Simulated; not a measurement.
**Charge state +1 of Na_Sr in SrO (Fm-3m)**

One charge state (+1) of a substitutional impurity in SrO (Fm-3m), run in a cell of 54 host atoms with 1 Sr taken out and 1 Na put in.

Program: an electronic-structure code. Level of theory: plane-wave PAW DFT, r2SCAN; relaxation and single points of a defect supercell at fixed charge in a uniform background. Results are calculated unless marked as measured.

## (1) Set-up

The cell holds 54 atoms: 26 Sr, 27 O and 1 Na. Its edges and angles: a = 10.947 Å, b = 10.947 Å, c = 10.947 Å, α = 60.0°, β = 60.0°, γ = 60.0°. It derives from SrO (space group Fm-3m). Nearest the centre at fractional (0.500, 0.500, 0.500): Na27 at 0.00 Å, O30 at 2.58 Å, O36 at 2.58 Å, O52 at 2.58 Å, O48 at 2.58 Å, O46 at 2.58 Å, O34 at 2.58 Å, Sr11 at 3.65 Å. The cell carries charge +1.

Coordinates:

```xyz
54
Lattice="0.0000 7.7404 7.7404 7.7404 0.0000 7.7404 7.7404 7.7404 0.0000" Properties=species:S:1:pos:R:3 pbc="T T T"
Sr    2.5801    2.5801    2.5801
O     0.0000    0.0000    0.0000
Sr    5.1603    5.1603    2.5801
O     2.5801    2.5801    0.0000
Sr    7.7404    7.7404    2.5801
O     5.1603    5.1603    0.0000
Sr    5.1603    2.5801    5.1603
O     2.5801    0.0000    2.5801
Sr    7.7404    5.1603    5.1603
O     5.1603    2.5801    2.5801
Sr   10.3205    7.7404    5.1603
O     7.7404    5.1603    2.5801
Sr    7.7404    2.5801    7.7404
O     5.1603    0.0000    5.1603
Sr   10.3205    5.1603    7.7404
O     7.7404    2.5801    5.1603
Sr   12.9007    7.7404    7.7404
O    10.3205    5.1603    5.1603
Sr    2.5801    5.1603    5.1603
O     0.0000    2.5801    2.5801
Sr    5.1603    7.7404    5.1603
O     2.5801    5.1603    2.5801
Sr    7.7404   10.3205    5.1603
O     5.1603    7.7404    2.5801
Sr    5.1603    5.1603    7.7404
O     2.5801    2.5801    5.1603
Na    7.7404    7.7404    7.7404
O     5.1603    5.1603    5.1603
Sr   10.3205   10.3205    7.7404
O     7.7404    7.7404    5.1603
Sr    7.7404    5.1603   10.3205
O     5.1603    2.5801    7.7404
Sr   10.3205    7.7404   10.3205
O     7.7404    5.1603    7.7404
Sr   12.9007   10.3205   10.3205
O    10.3205    7.7404    7.7404
Sr    2.5801    7.7404    7.7404
O     0.0000    5.1603    5.1603
Sr    5.1603   10.3205    7.7404
O     2.5801    7.7404    5.1603
Sr    7.7404   12.9007    7.7404
O     5.1603   10.3205    5.1603
Sr    5.1603    7.7404   10.3205
O     2.5801    5.1603    7.7404
Sr    7.7404   10.3205   10.3205
O     5.1603    7.7404    7.7404
Sr   10.3205   12.9007   10.3205
O     7.7404   10.3205    7.7404
Sr    7.7404    7.7404   12.9007
O     5.1603    5.1603   10.3205
Sr   10.3205   10.3205   12.9007
O     7.7404    7.7404   10.3205
Sr   12.9007   12.9007   12.9007
O    10.3205   10.3205   10.3205
```

The host's dielectric constants go in as inputs: 3.86 for the electrons alone, 21.43 with the ions, computed on the host (DFPT, PBEsol, on the r2SCAN cell), and a cell off the functional's own equilibrium shifts the ionic part.

The cell's shortest repeat is 10.9 Å.

## (2) Relaxing the atoms, r2SCAN

Random displacements of about 0.05 Å break the site symmetry at the start, so that the relaxation can reach a distorted minimum if there is one. Forces are taken at one point at (¼, ¼, ¼). The cell holds 1 electron fewer than the neutral one, with a uniform background that keeps it neutral on the whole.

A first try with fixed occupations did not converge (60 cycles in all, 68 s). This run has a Fermi–Dirac width of 0.01 eV.

qp1.relax_smeared/input.yaml

```yaml
crystal:
  lattice:
    - [0.0, 2.58013597, 2.58013597]
    - [2.58013597, 0.0, 2.58013597]
    - [2.58013597, 2.58013597, 0.0]
  atoms:
    - { symbol: Sr, position: [0.5, 0.5, 0.5] }
    - { symbol: O, position: [0.0, 0.0, 0.0] }
  supercell: [3, 3, 3]
  defects: [{ substitution: { at: 26, symbol: Na } }]
total_charge: 1
basis:
  ecutwfc: 500
  xc_grid: 2
hamiltonian:
  xc: r2scan
  pseudopotentials: { kind: paw, paw: { folder: soft_1 } }
kpoints:
  mp_grid: { grid: [1, 1, 1], shift: [0.25, 0.25, 0.25] }
scf:
  occupations: { method: fermi_dirac, width: 0.01 }
  max_iter: 60
output:
  forces: true
  charged_corrections: { epsilon: 3.86, static_epsilon: 21.43 }
relax:
  f_tol: 0.02
  max_steps: 80
  random_displacement: { amplitude: 0.05, seed: 5616 }
checkpoint:
  write: "../qp1.relax_smeared.run"
  compress: false
  write_wavefunctions: true
  write_every: 100000
```

Started as:

```
$ dft run input.yaml --threads 4 --pin off --max-ram 15073MiB --backend cpu --events-out ev --progress --plain --runs-dir out
```

Numbers of over 12 decimals in the logs are rounded to 6 here.

Log:

```text
[... repeated set-up lines and file paths are left out, and long positions are rounded to six places ...]
Engine: dft, aarch64-unknown-linux-gnu
Pseudopotentials: kind: paw
Pseudopotential: Sr, paw, valence charge 10, recommended cutoff 500 eV (meta_gga), soft_1/Sr.paw
Pseudopotential: O, paw, valence charge 6, recommended cutoff 500 eV (meta_gga), soft_1/O.paw
Pseudopotential: Na, paw, valence charge 9, recommended cutoff 500 eV (meta_gga), soft_1/Na.paw
Functional definition: r2SCAN
  parameter k0 = 0.174
  parameter k1 = 0.065
  parameter a1 = 4.9479
  exchange = r2scan_x(k0 = k0, k1 = k1, a1 = a1)
  correlation = r2scan_c
Crystal: 54 atoms, lattice volume = 927.516 Å³
Basis set: ecut = 500 eV, 23505 PW (Γ), exchange–correlation on 160×160×160 points (8 copies of the dense FFT grid, shifted against one another)
Bands: 269, of which v1, the nominal top of the filled ones, is band 215 counted from 1 (214 counted from 0)
Symmetry: 1 space group operations
k-points: 1
Non-local potential: Sr, projectors of the file, l = 0: 3, l = 1: 2, l = 2: 2
Non-local potential: O, projectors of the file, l = 0: 2, l = 1: 2, l = 2: 1
Non-local potential: Na, projectors of the file, l = 0: 3, l = 1: 2, l = 2: 1
PAW form: soft (Blöchl's): semilocal exchange-correlation on the pseudo side does not see the compensation charge
PAW frozen core: Sr, regenerated for the run's functional (the file was generated under x = pbe(κ = 0.804, μ = 0.219515), c = pbe(β = 0.066725))
PAW frozen core: O, regenerated for the run's functional (the file was generated under x = pbe(κ = 0.804, μ = 0.219515), c = pbe(β = 0.066725))
PAW frozen core: Na, regenerated for the run's functional (the file was generated under x = pbe(κ = 0.804, μ = 0.219515), c = pbe(β = 0.066725))
PAW one-centre angular grid: Sr, 302 points (default); XC on 160 Gauss nodes
PAW one-centre angular grid: O, 302 points (default); XC on 160 Gauss nodes
PAW one-centre angular grid: Na, 302 points (default); XC on 317 of its mesh's 2451 points in the sphere
Initial density: superposition of atomic densities (chi_scale 0.1, normalization cell, long waves kept (reshape's long-wave potential 0.10 eV rms))
Initial wavefunctions: pseudopotential atomic-orbital guess
Functional: x = r2scan, c = r2scan; τ floored in thin density (d = 2e-4 eV/Å³)
SCF iter   1: F=—  HF=-109368.536171 eV  |F-HF|=—  |Δ(HF+E_count)|=         —  Δρ=7.71e-2  dr2=4.99e1  dr2_τ=2.08e0  ethr=3.10e-3  ⟨swp⟩=10.0  Hψ=1428  notcnv=0  defer=30
preconditioner: auto → Resta (q_TF=auto, 2.400 Å⁻¹)  ε∞=3.3  [insulator: Δε(μ)=0.141 eV  Ē_g=15.377 eV  σ=0.010 eV  W_gap=1.00  n_scr=180 (ndim 8)  ℏωp=23.5 eV  f_vac=0.000  D(μ)=0.35/eV (n_scr^D=0)  ε∞_Penn≈3.3]
SCF iter   2: F=—  HF=-109367.379494 eV  |F-HF|=—  |Δ(HF+E_count)|=    1.16e0  Δρ=4.03e-2  dr2=1.80e1  dr2_τ=2.04e0  ethr=3.10e-3  ⟨swp⟩=4.0  Hψ=624  notcnv=0  defer=46
SCF iter   3: F=—  HF=-109365.737819 eV  |F-HF|=—  |Δ(HF+E_count)|=    1.64e0  Δρ=2.48e-2  dr2=8.28e0  dr2_τ=3.32e-1  ethr=3.10e-3  ⟨swp⟩=2.0  Hψ=502  notcnv=0  defer=46
SCF iter   4: F=—  HF=-109366.663351 eV  |F-HF|=—  |Δ(HF+E_count)|=   9.26e-1  Δρ=2.31e-2  dr2=5.47e0  dr2_τ=4.35e-1  ethr=1.93e-3  ⟨swp⟩=2.0  Hψ=503  notcnv=0  defer=46
SCF iter   5: F=—  HF=-109366.508186 eV  |F-HF|=—  |Δ(HF+E_count)|=   1.55e-1  Δρ=1.63e-2  dr2=3.17e0  dr2_τ=1.73e-1  ethr=1.27e-3  ⟨swp⟩=2.0  Hψ=310  notcnv=0  defer=46
SCF iter   6: F=—  HF=-109366.542766 eV  |F-HF|=—  |Δ(HF+E_count)|=   3.46e-2  Δρ=2.18e-2  dr2=6.26e0  dr2_τ=2.30e-1  ethr=7.38e-4  ⟨swp⟩=2.0  Hψ=326  notcnv=0  defer=46
SCF iter   7: F=—  HF=-109366.627442 eV  |F-HF|=—  |Δ(HF+E_count)|=   8.47e-2  Δρ=1.90e-2  dr2=4.48e0  dr2_τ=2.16e-1  ethr=7.38e-4  ⟨swp⟩=2.0  Hψ=301  notcnv=0  defer=46
SCF iter   8: F=—  HF=-109366.374895 eV  |F-HF|=—  |Δ(HF+E_count)|=   2.53e-1  Δρ=7.54e-3  dr2=6.51e-1  dr2_τ=1.63e-2  ethr=7.38e-4  ⟨swp⟩=1.0  Hψ=223  notcnv=0  defer=46
SCF iter   9: F=—  HF=-109366.342173 eV  |F-HF|=—  |Δ(HF+E_count)|=   3.27e-2  Δρ=4.83e-3  dr2=2.73e-1  dr2_τ=9.26e-3  ethr=1.51e-4  ⟨swp⟩=1.0  Hψ=310  notcnv=0  defer=46
SCF iter  10: F=—  HF=-109366.345463 eV  |F-HF|=—  |Δ(HF+E_count)|=   3.29e-3  Δρ=5.01e-3  dr2=3.76e-1  dr2_τ=1.78e-2  ethr=6.34e-5  ⟨swp⟩=2.0  Hψ=252  notcnv=0  defer=46
SCF iter  11: F=—  HF=-109366.331530 eV  |F-HF|=—  |Δ(HF+E_count)|=   1.39e-2  Δρ=1.90e-3  dr2=5.76e-2  dr2_τ=2.42e-3  ethr=6.34e-5  ⟨swp⟩=1.0  Hψ=223  notcnv=0  defer=46
SCF iter  12: F=—  HF=-109366.329220 eV  |F-HF|=—  |Δ(HF+E_count)|=   2.31e-3  Δρ=8.20e-4  dr2=1.20e-2  dr2_τ=4.34e-4  ethr=1.34e-5  ⟨swp⟩=2.0  Hψ=230  notcnv=0  defer=46
SCF iter  13: F=—  HF=-109366.329459 eV  |F-HF|=—  |Δ(HF+E_count)|=   2.39e-4  Δρ=1.28e-3  dr2=2.74e-2  dr2_τ=1.32e-3  ethr=2.78e-6  ⟨swp⟩=2.0  Hψ=303  notcnv=0  defer=46  recentre
SCF iter  14: F=—  HF=-109366.328350 eV  |F-HF|=—  |Δ(HF+E_count)|=   1.11e-3  Δρ=5.19e-4  dr2=5.37e-3  dr2_τ=2.46e-4  ethr=2.78e-6  ⟨swp⟩=2.0  Hψ=254  notcnv=0  defer=46
SCF iter  15: F=—  HF=-109366.329830 eV  |F-HF|=—  |Δ(HF+E_count)|=   1.48e-3  Δρ=3.84e-4  dr2=1.95e-3  dr2_τ=9.60e-5  ethr=1.25e-6  ⟨swp⟩=1.0  Hψ=223  notcnv=0  defer=46
SCF iter  16: F=—  HF=-109366.329784 eV  |F-HF|=—  |Δ(HF+E_count)|=   4.60e-5  Δρ=3.01e-4  dr2=1.84e-3  dr2_τ=6.99e-5  ethr=4.53e-7  ⟨swp⟩=2.0  Hψ=251  notcnv=0  defer=46
SCF iter  17: F=—  HF=-109366.329708 eV  |F-HF|=—  |Δ(HF+E_count)|=   7.57e-5  Δρ=2.04e-4  dr2=8.79e-4  dr2_τ=2.46e-5  ethr=4.29e-7  ⟨swp⟩=1.0  Hψ=223  notcnv=0  defer=46
SCF iter  18: F=—  HF=-109366.329674 eV  |F-HF|=—  |Δ(HF+E_count)|=   3.40e-5  Δρ=1.77e-4  dr2=5.40e-4  dr2_τ=2.97e-5  ethr=2.04e-7  ⟨swp⟩=1.0  Hψ=223  notcnv=0  defer=46
SCF iter  19: F=—  HF=-109366.329646 eV  |F-HF|=—  |Δ(HF+E_count)|=   2.79e-5  Δρ=8.19e-5  dr2=1.35e-4  dr2_τ=5.83e-6  ethr=1.26e-7  ⟨swp⟩=1.0  Hψ=223  notcnv=0  defer=46
SCF iter  20: F=—  HF=-109366.329638 eV  |F-HF|=—  |Δ(HF+E_count)|=   7.68e-6  Δρ=6.46e-5  dr2=7.98e-5  dr2_τ=3.33e-6  ethr=3.15e-8  ⟨swp⟩=1.0  Hψ=223  notcnv=0  defer=46
SCF iter  21: F=—  HF=-109366.329635 eV  |F-HF|=—  |Δ(HF+E_count)|=   3.19e-6  Δρ=5.13e-5  dr2=4.52e-5  dr2_τ=2.26e-6  ethr=1.86e-8  ⟨swp⟩=1.0  Hψ=223  notcnv=0  defer=46
SCF iter  22: F=—  HF=-109366.329633 eV  |F-HF|=—  |Δ(HF+E_count)|=   1.95e-6  Δρ=3.22e-5  dr2=1.96e-5  dr2_τ=7.14e-7  ethr=1.05e-8  ⟨swp⟩=1.0  Hψ=223  notcnv=0  defer=46
SCF iter  23: F=-109366.329626 eV  HF=-109366.329632 eV  |F-HF|=6.63e-6  |Δ(HF+E_count)|=   8.60e-7  Δρ=2.29e-5  dr2=8.94e-6  dr2_τ=3.05e-7  ethr=2.33e-9  ⟨swp⟩=4.0  Hψ=778  notcnv=0
SCF 1 converged in 23 iterations: F = -109366.329626 eV  dr2 = 8.94e-6
  greatest PAW one-centre occupation: 1.002 electrons in one spin orbital (limit 2), on the Na atom at site 26 (counted from 0), in its partial waves of l = 0
relax step   1: F+E_penalty+E_count = -109366.32962582 eV  Δ(F+E_penalty+E_count) = +0.000e0 eV  max|allowed force component| = 7.665e-1 eV/Å  Δτ_max = 0.0000 Å  (23 SCF iters, dr2 threshold 1.00e-5 eV, accepted)
[... the SCF cycles and remarks between the steps are left out from here to the last step ...]
relax step   2: F+E_penalty+E_count = -109366.11403028 eV  Δ(F+E_penalty+E_count) = +2.156e-1 eV  max|allowed force component| = 1.232e0 eV/Å  Δτ_max = 0.1970 Å  (17 SCF iters, dr2 threshold 3.67e-5 eV, rejected (line search))
relax step   3: F+E_penalty+E_count = -109366.95258998 eV  Δ(F+E_penalty+E_count) = -6.230e-1 eV  max|allowed force component| = 1.766e-1 eV/Å  Δτ_max = 0.0985 Å  (27 SCF iters, accepted)
relax step   4: F+E_penalty+E_count = -109366.98299109 eV  Δ(F+E_penalty+E_count) = -3.040e-2 eV  max|allowed force component| = 1.534e-2 eV/Å  Δτ_max = 0.0291 Å  (15 SCF iters, dr2 threshold 1.95e-6 eV, accepted)
iter 1 solved again at ethr=3.96e-10 eV; its pass at ethr=3.10e-3 eV (dr2=1.70e-6 eV) is discarded
SCF iter   1: F=—  HF=-109366.982992 eV  |F-HF|=—  |Δ(HF+E_count)|=         —  Δρ=1.00e-5  dr2=1.70e-6  dr2_τ=6.97e-8  ethr=3.96e-10  ⟨swp⟩=1.0  Hψ=749  notcnv=0  defer=46
SCF iter   2: F=—  HF=-109366.982992 eV  |F-HF|=—  |Δ(HF+E_count)|=   7.67e-8  Δρ=1.38e-5  dr2=3.44e-6  dr2_τ=1.61e-7  ethr=3.95e-10  ⟨swp⟩=2.0  Hψ=286  notcnv=0  defer=46
SCF iter   3: F=—  HF=-109366.982992 eV  |F-HF|=—  |Δ(HF+E_count)|=   1.21e-7  Δρ=6.41e-6  dr2=1.03e-6  dr2_τ=2.89e-8  ethr=3.95e-10  ⟨swp⟩=2.0  Hψ=224  notcnv=0  defer=46
SCF iter   4: F=—  HF=-109366.982992 eV  |F-HF|=—  |Δ(HF+E_count)|=   2.60e-8  Δρ=7.87e-6  dr2=9.83e-7  dr2_τ=5.38e-8  ethr=2.41e-10  ⟨swp⟩=2.0  Hψ=271  notcnv=0  defer=46
SCF iter   5: F=—  HF=-109366.982992 eV  |F-HF|=—  |Δ(HF+E_count)|=   9.23e-8  Δρ=2.10e-6  dr2=1.57e-7  dr2_τ=3.46e-9  ethr=2.29e-10  ⟨swp⟩=2.0  Hψ=235  notcnv=0  defer=46
SCF iter   6: F=—  HF=-109366.982992 eV  |F-HF|=—  |Δ(HF+E_count)|=   1.99e-8  Δρ=3.11e-6  dr2=1.66e-7  dr2_τ=8.33e-9  ethr=2.33e-11  ⟨swp⟩=4.0  Hψ=785  notcnv=0
SCF iter   7: F=-109366.982992 eV  HF=-109366.982992 eV  |F-HF|=5.01e-8  |Δ(HF+E_count)|=   1.26e-8  Δρ=1.99e-6  dr2=6.12e-8  dr2_τ=4.33e-9  ethr=2.33e-11  ⟨swp⟩=3.0  Hψ=787  notcnv=0
SCF 5 converged in 7 iterations: F = -109366.982992 eV  dr2 = 6.12e-8
relax step   5: F+E_penalty+E_count = -109366.98299209 eV  Δ(F+E_penalty+E_count) = -9.992e-7 eV  max|allowed force component| = 1.545e-2 eV/Å  Δτ_max = 0.0000 Å  (7 SCF iters, accepted)
NSCF: frozen V_eff on 1 k-points
the band table was solved once a step of the walk had ended and its energy, with any forces and stress, was formed, with the checks that follow a solve (1309 applications of the Hamiltonian). They found nothing against the state; [...]
iter 1 solved again at ethr=1.41e-11 eV; its pass at ethr=3.10e-3 eV (dr2=6.06e-8 eV) is discarded
SCF iter   1: F=—  HF=-109366.982992 eV  |F-HF|=—  |Δ(HF+E_count)|=         —  Δρ=1.99e-6  dr2=6.11e-8  dr2_τ=4.32e-9  ethr=1.41e-11  ⟨swp⟩=1.0  Hψ=749  notcnv=0
SCF iter   2: F=—  HF=-109366.982992 eV  |F-HF|=—  |Δ(HF+E_count)|=   2.89e-8  Δρ=6.37e-6  dr2=6.29e-7  dr2_τ=2.79e-8  ethr=1.41e-11  ⟨swp⟩=4.0  Hψ=754  notcnv=0  recentre
SCF iter   3: F=-109366.982992 eV  HF=-109366.982992 eV  |F-HF|=7.86e-9  |Δ(HF+E_count)|=   3.16e-8  Δρ=9.28e-7  dr2=1.21e-8  dr2_τ=6.01e-10  ethr=1.41e-11  ⟨swp⟩=2.0  Hψ=761  notcnv=0
SCF 6 converged in 3 iterations: F = -109366.982992 eV  dr2 = 1.21e-8
NSCF: frozen V_eff on 1 k-points
the band table was solved once a step of the walk had ended and its energy, with any forces and stress, was formed, with the checks that follow a solve (940 applications of the Hamiltonian). They found nothing against the state; [...]
SCF converged after 3 iterations
Free energy (F): -109366.982992 eV
Harris-Foulkes:  -109366.982992 eV  (|F-HF|=7.86e-9)
Internal energy: -109366.955187 eV  (E = F + TS)
E sigma→0 (E₀):  -109366.969090 eV
Entropy (-TS):   -0.027805 eV (-0.515 meV/atom)
Fermi energy:    7.113574 eV
--- Per-component energies (eV) ---
  E_band       = -2136.430112
  E_kinetic    = 10805.192992
  E_local      = -24857.776015  (includes V_loc(G=0)·N_el)
  E_nonlocal   = 7720.466332
  E_hartree    = 6761.760680
  E_xc         = -6282.812509
  E_vxc        = -7308.581652  (∫ρ·V_xc dr)
  E_paw        = -75243.201895  (= ΣΔE_a)
  E_vpaw       = -2442.065319  (= ΣTr[D̂ρ^β])
  E_aug_tail   = 0.007477  (compensation charges beyond the density's cutoff)
  E_vtau       = 422.804708  (kinetic-family band-sum trace: ∫τ·v_τ [+ j·A + Jᵃ·Aᵃ] dr)
  E_ewald      = -28265.906631
  E_core_change = -4.685619  (= ΣΔE_core)
  E_smearing   = -0.027805  (= −TS)
  E_closure    = 0.000000  (closes the sum)
  E_deformation_potential = 18.246702  (in the stress; not in F)
  Σ components = -109366.982992   (vs F -109366.982992, Δ=0.00e0)
--- Forces (eV/Å), atoms counted from 1 ---
  atom   1  Sr    -0.00108526    -0.00352031    -0.00207105
  atom   2  O      0.00139617    -0.00117594    -0.00014060
  [... 6 atoms left out ...]
  atom   9  Sr     0.00364497     0.00276610     0.00302063
  [... 1 atom left out ...]
  atom  11  Sr    -0.00132353    -0.00336729    -0.00073214
  [... 3 atoms left out ...]
  atom  15  Sr     0.00102999    -0.00180938     0.00203080
  [... 11 atoms left out ...]
  atom  27  Na    -0.00138945     0.00295232    -0.00013561
  [... 2 atoms left out ...]
  atom  30  O     -0.00143336    -0.00029955    -0.01291429
  [... 3 atoms left out ...]
  atom  34  O     -0.00252126    -0.01512012    -0.00192022
  [... 1 atom left out ...]
  atom  36  O      0.01555095     0.00360698    -0.00204443
  [... 9 atoms left out ...]
  atom  46  O     -0.01275963    -0.00263875     0.00121324
  [... 1 atom left out ...]
  atom  48  O      0.00142968     0.01297950    -0.00016752
  [... 3 atoms left out ...]
  atom  52  O      0.00087887    -0.00151250     0.01388485
  [... 2 atoms left out ...]
  max |Σ_I F_I| component: 1.08e-2 eV/Å
--- Charged-cell corrections in eV (Makov–Payne, q = +1.000 e, ε = 21.430) ---
  F (periodic)     = -109366.982992  (uncorrected; the corrections below are reported, never added to it)
  E_corr1          = +0.099502  (monopole, q²α_M/2εL)
  F Makov-Payne    = -109366.883490  (F + E_corr1; no measured alignment; for a localised charge, not one spread in a band: unchecked)
  no potential alignment in this run, which stands beside a crystal: run the host's input off dft write-host-input, and read the two finished runs by dft place-levels (neither reads a slab, a wire or a sheet, whose cell leaves a vacuum)
--- Band table (eV) ---
  k-point 0: bands = ["-44.6805", "-26.0766", "-26.0262", "-25.9989", [... 261 left out ...] "15.2612", "15.3394", "15.3395", "15.3855"]
--- Relaxed structure (5 steps of the walk, 4 accepted, 0 SCFs on fresh bases) ---
  F+E_penalty+E_count = -109366.98299209 eV   max|allowed force component| = 1.545e-2 eV/Å
  atoms:
    - { symbol: Sr, position: [0.166506, 0.166649, 0.166518] }
    - { symbol: O, position: [-0.000207, -0.000107, -0.000221] }
    [... 6 atoms left out ...]
    - { symbol: Sr, position: [0.170003, 0.499879, 0.499734] }
    [... 1 atom left out ...]
    - { symbol: Sr, position: [0.170108, 0.499925, 0.829466] }
    [... 3 atoms left out ...]
    - { symbol: Sr, position: [0.170071, 0.829563, 0.499819] }
    [... 11 atoms left out ...]
    - { symbol: Na, position: [0.499608, 0.500166, 0.499771] }
    [... 2 atoms left out ...]
    - { symbol: O, position: [0.328197, 0.328450, 0.671175] }
    [... 3 atoms left out ...]
    - { symbol: O, position: [0.328278, 0.671283, 0.328333] }
    [... 1 atom left out ...]
    - { symbol: O, position: [0.328443, 0.671479, 0.671167] }
    [... 9 atoms left out ...]
    - { symbol: O, position: [0.671163, 0.328353, 0.328266] }
    [... 1 atom left out ...]
    - { symbol: O, position: [0.671322, 0.328542, 0.671295] }
    [... 3 atoms left out ...]
    - { symbol: O, position: [0.671293, 0.671407, 0.328464] }
    [... 2 atoms left out ...]
```

Wall time 2.8 min (4 threads of Arm Neoverse V2, shared host); peak memory 2.2 GiB; 11 min of CPU time.

Step by step:

```
step  energy less that of the first step (eV)  largest force component (eV/Å)
   1                                   0.0000                          0.7665
   2                                   0.2156                          1.2322
   3                                  -0.6230                          0.1766
   4                                  -0.6534                          0.0153
   5                                  -0.6534                          0.0155
```

Relaxation step 2 was tried and not accepted.

The atoms that moved most (Å, from the sites as typed, ahead of the random displacement, the mean shift of all atoms taken out):

```
atom      dx      dy      dz  length
 O48   0.001   0.076   0.001   0.076
 O46  -0.076  -0.001  -0.001   0.076
 O30  -0.001  -0.001  -0.075   0.075
 O52   0.001   0.002   0.075   0.075
 O36   0.074   0.001   0.002   0.074
 O34  -0.001  -0.074  -0.001   0.074
Sr31   0.001   0.029  -0.029   0.041
Sr15  -0.028   0.029   0.000   0.040
```

The largest force component ends at 0.0155 eV/Å, within the tolerance of 0.02 eV/Å. The energy fell by 0.65 eV, counted from the randomly displaced start.

Neighbours of Na27 at the end:

```
atom  distance (Å)
 O36         2.653
 O34         2.653
 O52         2.654
 O30         2.656
 O48         2.657
 O46         2.657
Sr15         3.607
Sr31         3.607
Sr11         3.608
Sr33         3.609
Sr43         3.609
 Sr9         3.610
Sr29         3.610
Sr25         3.610
Sr23         3.610
Sr45         3.610
```

(Continued in part 2 of 2.)

[Logs are printed without paths, hosts, clocks, repeated set-up lines and the standing remarks that a program may print on its own settings, such as how far it seeks lower states.]

[Hosts, paths, dates, database ids (printed as entryN), source tags and the programs' standing remarks are cut or masked in the printed files.]

[A defect's name tells the site on which it was built; relaxed atoms can leave that site.]

[For some hosts the program warned that the k-mesh of the response run may be too coarse for force constants and the static dielectric constant; such warnings are not shown here.]
